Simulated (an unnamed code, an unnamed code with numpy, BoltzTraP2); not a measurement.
# CuI (Marshite): gap and masses at several levels of theory, part 2 of 2

Wanted: gap, extrema and masses of CuI (Marshite) under several levels of theory at one cell.

unnamed code; DFT LDA, scalar-relativistic, plane waves, PAW (the session's first sound run).

So far, gap on the ground-state mesh (eV): step 2 (run at the given cell, LDA) 0.938; step 4 (PBE, smearing width 0.01 eV) 1.12; step 5 (PBE, smearing width 0.01 eV, other band count) 1.12; step 6 (PBEsol, smearing width 0.01 eV) 1.01; step 7 (PBEsol, smearing width 0.01 eV, other band count) 1.01.

The database entry behind the starting cell differs from later determinations by our own check (about 0.15 % long (mineral sample)), so it need not match the best structure at ambient conditions.

## (8) Self-consistent run, r2SCAN

The same cell under r2SCAN, with the cutoff that its files recommend.

This step: DFT r2SCAN, scalar-relativistic, plane waves, PAW (unnamed code).

Input file input.yaml:

```yaml
crystal:
  lattice:
    - [0.0, 3.0315, 3.0315]
    - [3.0315, 0.0, 3.0315]
    - [3.0315, 3.0315, 0.0]
  atoms:
    - { symbol: Cu, position: [0.75, 0.75, 0.75] }
    - { symbol: I, position: [0.0, 0.0, 0.0] }
kpoints:
  mp_grid: { grid: [8, 8, 8] }
hamiltonian:
  xc: r2scan
scf:
  occupations: { method: gaussian, width: 0.01 }
output:
  forces: true
  stress: true
  eigenvalues: true
  populations: true
```

Started as:

```sh
> dft run input.yaml --threads 4 --pin off --max-ram 9216MiB --backend cpu --events-out ev --progress --plain --runs-dir out
```

Numbers of over 12 decimals in the logs are rounded to 6 here.

Output:

```text
[...]
Crystal: 2 atoms, lattice volume = 55.719 Å³
Basis set: ecut = 500 eV, 1411 PW (Γ), exchange–correlation on 128×128×128 points (64 copies of the dense FFT grid, shifted against one another)
Bands: 22, of which v1, the nominal top of the filled ones, is band 18 counted from 1 (17 counted from 0)
Symmetry: 24 space group operations
[...]
k-point 1: bands = [... 14 lower, 6.1298, 7.3939, 7.8529, 7.8529, 10.2303, 13.1202, 13.4555, 13.4555]
  k-point 2: bands = [... 14 lower, 6.1271, 6.7256, 7.5978, 7.5978, 10.6627, 13.7899, 13.7899, 13.8241]
  k-point 28: bands = [... 14 lower, 6.0760, 6.2259, 6.3855, 6.7242, 12.8396, 12.8666, 14.4685, 14.6879]
--- Löwdin populations: 2 sites ---
  site symbol       q [e]
     0     Cu     18.5248
     1      I     17.3089
  spilling = 0.004621 (of n_electrons = 36.000000)
[key lines of the parts left out:]
SCF converged after 8 iterations
Free energy (F): -14159.642906 eV
Fermi energy:    8.773402 eV
P = ⅓ Tr σ = -0.8287 GPa (-8.287 kbar)
```

Run time: 3.1 s. Hardware: 4 threads of Arm Neoverse V2, shared host; peak memory 0.51 GiB; 12 s of CPU time.

Numbers from this step:

```yaml
free_energy: -14159.6429 eV
pressure: -0.8287 GPa
energy_per_atom: -7079.8215 eV
gap_on_the_ground_state_mesh: 1.611 eV
direct_gap_on_the_ground_state_mesh: 1.611 eV
```

Against step 6 (now r2SCAN and cutoff 500 eV), the gap on the ground-state mesh goes from 1.01 to 1.61 eV and the pressure goes from -2.60 GPa to -0.829 GPa. The first move goes the expected way: in the generalised Kohn-Sham scheme the meta-GGA's τ-dependent potential widens gaps.

## (9) Curvature at the band edges, r2SCAN

input.yaml, the sections that differ from step 8:

```yaml
scf:
  occupations: { method: gaussian, width: 0.01 }
  n_extra_bands: 8
output:
  eigenvalues: true
  eigenstates:
    kpoints:
      - [0.0, 0.0, 0.0]
      - [0.0, 0.003859826, 0.003859826]
      - [0.003859826, 0.0, 0.003859826]
      - [0.003859826, 0.003859826, 0.0]
      - [0.002729309, 0.002729309, 0.005458618]
      - [-0.002729309, 0.002729309, 0.0]
      - [0.002729309, 0.005458618, 0.002729309]
      - [-0.002729309, 0.0, 0.002729309]
      [... 151 more points cut here ...]
checkpoint:
  read: start.run
  write: ck
  compress: false
  write_wavefunctions: false
  write_every: 100000
# crystal, kpoints, hamiltonian: as in step 8
```

Output:

```text
[...]
Crystal: 2 atoms, lattice volume = 55.719 Å³
Basis set: ecut = 500 eV, 1411 PW (Γ), exchange–correlation on 128×128×128 points (64 copies of the dense FFT grid, shifted against one another)
Bands: 26, of which v1, the nominal top of the filled ones, is band 18 counted from 1 (17 counted from 0)
Symmetry: 24 space group operations
[...]
k-points: 29 of 512 (time reversal used)
[...]
--- Band table (eV; the first three rows and the last of 29) ---
  k-point 0: bands = [... 14 lower, 6.1360, 7.9681, 7.9681, 7.9681, 9.5787, 13.2314, 13.2314, 13.2314, ... 4 higher]
  k-point 1: bands = [... 14 lower, 6.1299, 7.3940, 7.8529, 7.8529, 10.2303, 13.1202, 13.4555, 13.4555, ... 4 higher]
  k-point 2: bands = [... 14 lower, 6.1271, 6.7256, 7.5978, 7.5978, 10.6627, 13.7899, 13.7899, 13.8241, ... 4 higher]
  k-point 28: bands = [... 14 lower, 6.0760, 6.2260, 6.3856, 6.7242, 12.8396, 12.8666, 14.4685, 14.6879, ... 4 higher]
[key lines of the parts left out:]
SCF converged after 3 iterations
Free energy (F): -14159.642906 eV
Fermi energy:    8.773413 eV
```

Run time: 10 s. Hardware: 4 threads; peak memory 0.5 GiB; 38 s of CPU time.

Numbers from this step:

| Item | Value |
| --- | --- |
| gap | 1.611 eV |
| least direct gap at the extrema | 1.611 eV |

Principal masses from central differences at 0.008 and 0.03 1/Å; none where several bands meet, where no mass tensor could be fitted or where the gap at the point is too small for a parabola. Band extrema:

```
      band  point  k1  k2    k3  valleys in the zone  degeneracy  E - E_VBM (eV)  direct gap there (eV)  m1 (m_e)  m2 (m_e)  m3 (m_e)  DOS mass of one valley (m_e)  conductivity mass (m_e)  non-parabolicity (1/eV)
conduction      Γ   0   0     0                    1           1           1.611                  1.611     0.182     0.182     0.182                         0.182                    0.182                        -
conduction      L   0   0  -0.5                    4           1           2.548                  3.259      0.23      0.23       2.7                         0.523                    0.331                        -
   valence      Γ   0   0     0                    1           3               0                  1.611         -         -         -                             -                        -                        -
```

The gap goes from 0.94 eV at the first level to 1.61 eV.

## (10) The levels side by side

This step: a comparison of the levels above (unnamed code with numpy post-processing).

Conductivity masses. Electrons: from the curvature at the edge. Holes: thermal values at 300 K, over all valleys and branches. CPU times add up the ground-state, band and mass runs of each level on shared hosts; where the first level's ground state is a relaxation, they do not compare like with like.

```
      level  gap (eV)  VBM  CBM  electron conductivity mass (mₑ)  hole conductivity mass (mₑ)  CPU (s)
   LDA, PAW     0.938    Γ    Γ                             0.13                        0.816       43
   PBE, PAW     1.121    Γ    Γ                             0.15                        0.852       37
PBEsol, PAW     1.007    Γ    Γ                            0.138                        0.838       37
r2SCAN, PAW     1.611    Γ    Γ                            0.182                        0.887       81
```

## (11) Outcome

```yaml
lda_paw: gap 0.94 eV, Γ to Γ, electron conductivity mass 0.13 mₑ
pbe_paw: gap 1.12 eV, Γ to Γ, electron conductivity mass 0.15 mₑ
pbesol_paw: gap 1.01 eV, Γ to Γ, electron conductivity mass 0.138 mₑ
r2scan_paw: gap 1.61 eV, Γ to Γ, electron conductivity mass 0.182 mₑ
```

What this shows: The electron mass follows the gap, from 0.13 to 0.18 mₑ, so it needs a level that gets the gap right. At the common cell the levels leave pressures from -4.4 to 0.3 GPa; each relaxed on its own would give another gap. Every level here is semilocal, and such functionals tend to give gaps that are too small, so their spread is no measure of the error. All levels share one cell, so the differences come from the level of theory, with the cutoffs and files that go with it.

[Launcher and loader lines and one remark on files are left out of these logs.]

[Logs are printed without paths, hosts, clocks, repeated set-up lines and the standing remarks that a program may print on its own settings, such as how far it seeks lower states.]

[Hosts, paths, dates, database ids (printed as entryN), source tags and the programs' standing remarks are cut or masked in the printed files.]
